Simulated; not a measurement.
**Cost against accuracy in the optics of Bi2Te3 (Tellurobismuthite)**

Aim: to see which settings the spectrum of Bi2Te3 (Tellurobismuthite) depends on, and what each costs.

Method: DFT, PBE, plane-wave PAW, default files, scalar-relativistic, independent-particle optical response without local fields.

Most raw output is cut from this account.

## (1) The structure

Symmetry: R-3m, No. 166, trigonal system. The conventional cell has a = 4.386 Å, b = 4.386 Å, c = 30.497 Å, α = 90.00°, β = 90.00°, γ = 120.00°. Nearest to Bi lie 6 Te at 3.07 to 3.25 Å. Nearest to Te lie 3 Bi at 3.07 Å. Te has 6 Bi at 3.25 Å nearest. Farther neighbours and most contacts between anions are not listed.

## (2) Spectrum

The spectrum is a sum over vertical transitions between filled and empty bands at the fixed density, so many empty bands are needed.

Contents of input.yaml:

```yaml
crystal:
  lattice:
    - [2.193, 1.2661291403, 10.1656666667]
    - [-2.193, 1.2661291403, 10.1656666667]
    - [0.0, -2.5322582807, 10.1656666667]
  atoms:
    - { symbol: Bi, position: [0.6, 0.6, 0.6] }
    - { symbol: Bi, position: [0.4, 0.4, 0.4] }
    - { symbol: Te, position: [0.7905, 0.7905, 0.7905] }
    - { symbol: Te, position: [0.2095, 0.2095, 0.2095] }
    - { symbol: Te, position: [0.0, 0.0, 0.0] }
kpoints:
  mp_grid: { grid: [6, 6, 6] }
scf:
  occupations: { method: gaussian, width: 0.02 }
hamiltonian:
  xc: pbe
  pseudopotentials: { kind: paw }
output:
  optics:
    e_range: [0, 20]
    de: 0.05
    sigma: 0.1
    nscf_kmesh: { grid: [8, 8, 8] }
    bands: { spectra_wanted_up_to: 20 }
```

On the command line:

```bash
$ dft run input.yaml --threads 4 --pin off --max-ram 8192MiB --backend cpu --events-out ev --progress --plain --runs-dir out
```

Run time: 14 min. Hardware: 4 threads of Arm Neoverse V1, shared host; peak memory 3.1 GiB; 49 min of CPU time.

This step gave:

```
electronic dielectric constant ε∞, mean over x, y and z (by symmetry where fewer were run)                                                          : 42.43
absorption onset, first axis (α over 10⁴ cm⁻¹, or the direct gap if that lies higher)                                                               : 0.5833 eV
main peak of Im epsilon, first axis                                                                                                                 : 1.598 eV
centre of weight of the strongest loss peak in the window                                                                                           : 16.14 eV
photocurrent from vertical transitions in a film 500 nm thick on a perfect mirror (two passes), AM1.5G, no front reflection, all carriers collected : 64.20 mA/cm²
least direct gap on the mesh                                                                                                                        : 0.2919 eV
bands summed                                                                                                                                        : 118
spectra valid up to                                                                                                                                 : 26.94 eV
program's estimate of the k-sum error in Im epsilon                                                                                                 : 0.35 %
electrons in the f-sum                                                                                                                              : 59.72
```

The Im ε has structure finer than the step of the table below, so its rows give means over 1 eV, whole bins alone (the curve runs from 0 to 20 eV). Peaks (eV: height): E ∥ x or y 1.6: 105; E ∥ z 1.8: 121.

The Im ε by photon energy; means over each step:

```csv
photon energy (eV),E ∥ x or y,E ∥ z
1,32.8,19.9
2,56.8,71.5
3,9.05,11.4
4,3.12,3.03
5,2.35,1.23
6,4.10,2.48
7,5.82,5.41
8,3.15,3.46
9,1.81,1.83
10,1.32,1.20
11,1.04,0.992
12,0.801,0.790
13,0.770,0.721
14,0.658,0.626
15,0.597,0.559
16,0.253,0.264
17,0.240,0.226
18,0.201,0.184
19,0.161,0.145
```

## (3) Functional r2SCAN

r2SCAN is a meta-GGA; through the kinetic-energy density it tends to open gaps somewhat over a GGA.

This step: DFT, r2SCAN, plane-wave PAW, default files, scalar-relativistic, independent-particle optical response without local fields.

input.yaml: that of step 2 with these lines changed.

```diff
@@ -16,3 +16,3 @@
 hamiltonian:
-  xc: pbe
+  xc: r2scan
   pseudopotentials: { kind: paw }
```

Run time: 7.5 min. Hardware: 4 threads; peak memory 3.6 GiB.

Numbers from this step:

| Quantity | Value |
| --- | --- |
| electronic dielectric constant ε∞, mean over x, y and z (by symmetry where fewer were run) | 34.08 |
| absorption onset, first axis (α over 10⁴ cm⁻¹, or the direct gap if that lies higher) | 0.7110 eV |
| main peak of Im epsilon, first axis | 1.842 eV |
| centre of weight of the strongest loss peak in the window | 16.82 eV |
| photocurrent from vertical transitions in a film 500 nm thick on a perfect mirror (two passes), AM1.5G, no front reflection, all carriers collected | 59.96 mA/cm² |
| least direct gap on the mesh | 0.5195 eV |
| spectra valid up to | 28.19 eV |
| program's estimate of the k-sum error in Im epsilon | 0.95 % |
| electrons in the f-sum | 62.82 |

The runs together, line E ∥ x or y. The Im ε, E ∥ x or y by photon energy; read off at these points:

```csv
photon energy (eV),base run,functional r2SCAN
0.00,0,0
0.50,0.994,0.0295
1.00,23.0,12.4
1.50,98.9,48.4
1.60,105,64.4
1.85,70.7,87.9
2.00,48.9,74.9
2.50,17.3,26.2
3.00,8.29,11.5
3.50,4.64,6.09
4.00,2.91,3.50
4.50,2.54,2.46
5.00,2.25,2.44
5.50,2.33,2.08
6.00,3.09,2.36
6.50,8.02,3.04
7.00,5.34,6.80
7.50,4.56,5.02
8.00,2.93,4.26
8.50,2.26,2.90
9.00,1.79,2.28
9.50,1.45,1.84
10.00,1.30,1.48
10.50,1.25,1.34
11.00,1.04,1.28
11.50,0.904,1.05
12.00,0.761,0.917
12.50,0.779,0.781
13.00,0.752,0.785
13.50,0.776,0.749
14.00,0.608,0.775
14.50,0.628,0.649
15.00,0.632,0.654
15.50,0.397,0.612
16.00,0.236,0.559
16.50,0.219,0.262
17.00,0.255,0.230
17.50,0.234,0.226
18.00,0.197,0.237
18.50,0.173,0.215
19.00,0.164,0.187
19.50,0.150,0.164
20.00,0.135,0.158
```

ε∞ goes from 42.4 to 34.1, the least direct gap goes from 0.292 to 0.519 eV, the onset goes from 0.583 to 0.711 eV and the main peak goes from 1.60 to 1.84 eV, in 54 % of the base run's time.

## (4) Functional LDA

The cell stays as it is, so only the potential changes with the functional.

This step: DFT, LDA, plane-wave PAW, default files, scalar-relativistic, independent-particle optical response without local fields.

input.yaml: that of step 3 with these lines changed.

```diff
@@ -16,3 +16,3 @@
 hamiltonian:
-  xc: r2scan
+  xc: lda
   pseudopotentials: { kind: paw }
```

It took 14 min on 4 threads; peak memory 3 GiB.

This step gave:

| Property | Result |
| --- | --- |
| electronic dielectric constant ε∞, mean over x, y and z (by symmetry where fewer were run) | 46.55 |
| absorption onset, first axis (α over 10⁴ cm⁻¹, or the direct gap if that lies higher) | 0.5225 eV |
| main peak of Im epsilon, first axis | 1.523 eV |
| centre of weight of the strongest loss peak in the window | 16.14 eV |
| photocurrent from vertical transitions in a film 500 nm thick on a perfect mirror (two passes), AM1.5G, no front reflection, all carriers collected | 65.62 mA/cm² |
| least direct gap on the mesh | 0.2104 eV |
| spectra valid up to | 26.89 eV |
| program's estimate of the k-sum error in Im epsilon | 0.37 % |
| electrons in the f-sum | 59.93 |

The Im ε, E ∥ x or y has structure finer than the step of the table below, so its rows give means over 1 eV, whole bins alone (the curve runs from 0 to 20 eV). Peaks (eV: height): base run 1.6: 105; functional LDA 1.5: 109.

The runs together, line E ∥ x or y. Im ε, E ∥ x or y against photon energy; means over each step:

| photon energy (eV) | base run | functional LDA |
| --- | --- | --- |
| 1 | 32.8 | 42.7 |
| 2 | 56.8 | 52.7 |
| 3 | 9.05 | 8.21 |
| 4 | 3.12 | 2.93 |
| 5 | 2.35 | 2.24 |
| 6 | 4.10 | 4.17 |
| 7 | 5.82 | 5.74 |
| 8 | 3.15 | 3.12 |
| 9 | 1.81 | 1.78 |
| 10 | 1.32 | 1.30 |
| 11 | 1.04 | 1.04 |
| 12 | 0.801 | 0.803 |
| 13 | 0.770 | 0.774 |
| 14 | 0.658 | 0.668 |
| 15 | 0.597 | 0.611 |
| 16 | 0.253 | 0.257 |
| 17 | 0.240 | 0.241 |
| 18 | 0.201 | 0.206 |
| 19 | 0.161 | 0.165 |

ε∞ goes from 42.4 to 46.5, the least direct gap goes from 0.292 to 0.210 eV, the onset goes from 0.583 to 0.523 eV and the main peak goes from 1.60 to 1.52 eV, at about the same cost.

## (5) Functional PBEsol

Another local or semilocal functional on the same cell shows how much of the result is the choice of functional.

This step: DFT, PBEsol, plane-wave PAW, default files, scalar-relativistic, independent-particle optical response without local fields.

input.yaml: that of step 4 with these lines changed.

```diff
@@ -16,3 +16,3 @@
 hamiltonian:
-  xc: lda
+  xc: pbesol
   pseudopotentials: { kind: paw }
```

Wall time 15 min (4 threads); peak memory 3.1 GiB.

This step gave:

| Item | Value |
| --- | --- |
| electronic dielectric constant ε∞, mean over x, y and z (by symmetry where fewer were run) | 44.81 |
| absorption onset, first axis (α over 10⁴ cm⁻¹, or the direct gap if that lies higher) | 0.5465 eV |
| main peak of Im epsilon, first axis | 1.558 eV |
| centre of weight of the strongest loss peak in the window | 16.12 eV |
| photocurrent from vertical transitions in a film 500 nm thick on a perfect mirror (two passes), AM1.5G, no front reflection, all carriers collected | 65.14 mA/cm² |
| least direct gap on the mesh | 0.2390 eV |
| spectra valid up to | 26.88 eV |
| program's estimate of the k-sum error in Im epsilon | 0.36 % |
| electrons in the f-sum | 59.67 |

The runs together, line E ∥ x or y. Im ε, E ∥ x or y against photon energy; read off at these points:

```csv
photon energy (eV),base run,functional PBEsol
0.00,0,0
0.50,0.994,1.74
1.00,23.0,26.5
1.50,98.9,105
1.60,105,106
2.00,48.9,45.6
2.50,17.3,16.3
3.00,8.29,7.86
3.50,4.64,4.55
4.00,2.91,2.85
4.50,2.54,2.58
5.00,2.25,2.28
5.50,2.33,2.48
6.00,3.09,3.59
6.50,8.02,8.37
7.00,5.34,5.05
7.50,4.56,4.50
8.00,2.93,2.81
8.50,2.26,2.18
9.00,1.79,1.71
9.50,1.45,1.40
10.00,1.30,1.27
10.50,1.25,1.20
11.00,1.04,1.02
11.50,0.904,0.885
12.00,0.761,0.749
12.50,0.779,0.762
13.00,0.752,0.743
13.50,0.776,0.761
14.00,0.608,0.603
14.50,0.628,0.616
15.00,0.632,0.626
15.50,0.397,0.396
16.00,0.236,0.231
16.50,0.219,0.215
17.00,0.255,0.253
17.50,0.234,0.233
18.00,0.197,0.196
18.50,0.173,0.173
19.00,0.164,0.163
19.50,0.150,0.150
20.00,0.135,0.135
```

ε∞ goes from 42.4 to 44.8, the least direct gap goes from 0.292 to 0.239 eV, the onset goes from 0.583 to 0.547 eV and the main peak goes from 1.60 to 1.56 eV, at about the same cost.

## (6) Norm-conserving files

Another family of potentials for the same physics.

This step: DFT, PBE, plane waves, norm-conserving files, scalar-relativistic, independent-particle optical response without local fields.

input.yaml: that of step 5 with these lines changed.

```diff
@@ -16,4 +16,4 @@
 hamiltonian:
-  xc: pbesol
-  pseudopotentials: { kind: paw }
+  xc: pbe
+  pseudopotentials: { kind: nc }
 output:
```

Wall time 21 min (4 threads); peak memory 4.8 GiB.

The run was cut off at the time limit after its SCF cycle had converged; no result of it is taken.

## (7) The ladder

Missteps, static runs and runs along another axis are left out of this table.

Times are for 4 threads of Arm Neoverse V1, shared host. Results by setting:

```
no.                run  least direct gap on the mesh (eV)  electronic dielectric constant ε∞, mean over x, y and z (by symmetry where fewer were run)  absorption onset, first axis (α over 10⁴ cm⁻¹, or the direct gap if that lies higher) (eV)  main peak of Im epsilon, first axis (eV)     time  memory (GiB)
  1           spectrum                             0.2919                                                                                       42.43                                                                                      0.5833                                     1.598   14 min           3.1
  2  functional r2SCAN                             0.5195                                                                                       34.08                                                                                      0.7110                                     1.842  7.5 min           3.6
  3     functional LDA                             0.2104                                                                                       46.55                                                                                      0.5225                                     1.523   14 min           3.0
  4  functional PBEsol                             0.2390                                                                                       44.81                                                                                      0.5465                                     1.558   15 min           3.1
```

## (8) Results

```yaml
electronic_dielectric_constant_eps_infinity_mean_over_x_y_and_z_by_symmetry_where_fewer_were_run_independent_particles: 42.4
absorption_onset_first_axis_alpha_over_1e4_cm_minus1_or_the_direct_gap_if_that_lies_higher: 0.583 eV
main_peak_of_im_epsilon_first_axis: 1.60 eV
centre_of_weight_of_the_strongest_loss_peak_in_the_window_first_axis: 16.1 eV
photocurrent_from_vertical_transitions_in_a_film_500_nm_thick_on_a_perfect_mirror_two_passes_am1p5g_no_front_reflection_all_carriers_collected: 64.2 mA/cm²
```

In words: ε∞ moves most in “functional r2SCAN” (-20 %), “functional LDA” (+10 %) and “functional PBEsol” (+6 %). The absorption coefficient passes 10⁴ cm⁻¹ at 0.58 eV, in the infrared, so it absorbs across the visible. Across the runs of step 7 the least direct gap on the mesh runs from 0.210 eV (functional LDA) to 0.519 eV (functional r2SCAN), while the wall time spans a factor of 2.0. Excitons and phonon-assisted transitions are missing, and so are local fields; PBE gaps are as a rule too small, which pulls the onset down and ε∞ up, while the missing spin-orbit coupling works the other way with such heavy atoms. In the base run ε includes the program's bounded estimate of what the bands above those summed add. Spin-orbit coupling is left out although heavy atoms are present. Besides steps told in other documents, this task had 1 step that ran out of time; those not told in a step above aren't shown.

[Logs are printed without paths, hosts, clocks, repeated set-up lines and the standing remarks that a program may print on its own settings, such as how far it seeks lower states.]

[Hosts, paths, dates, database ids (printed as entryN), source tags and the programs' standing remarks are cut or masked in the printed files.]
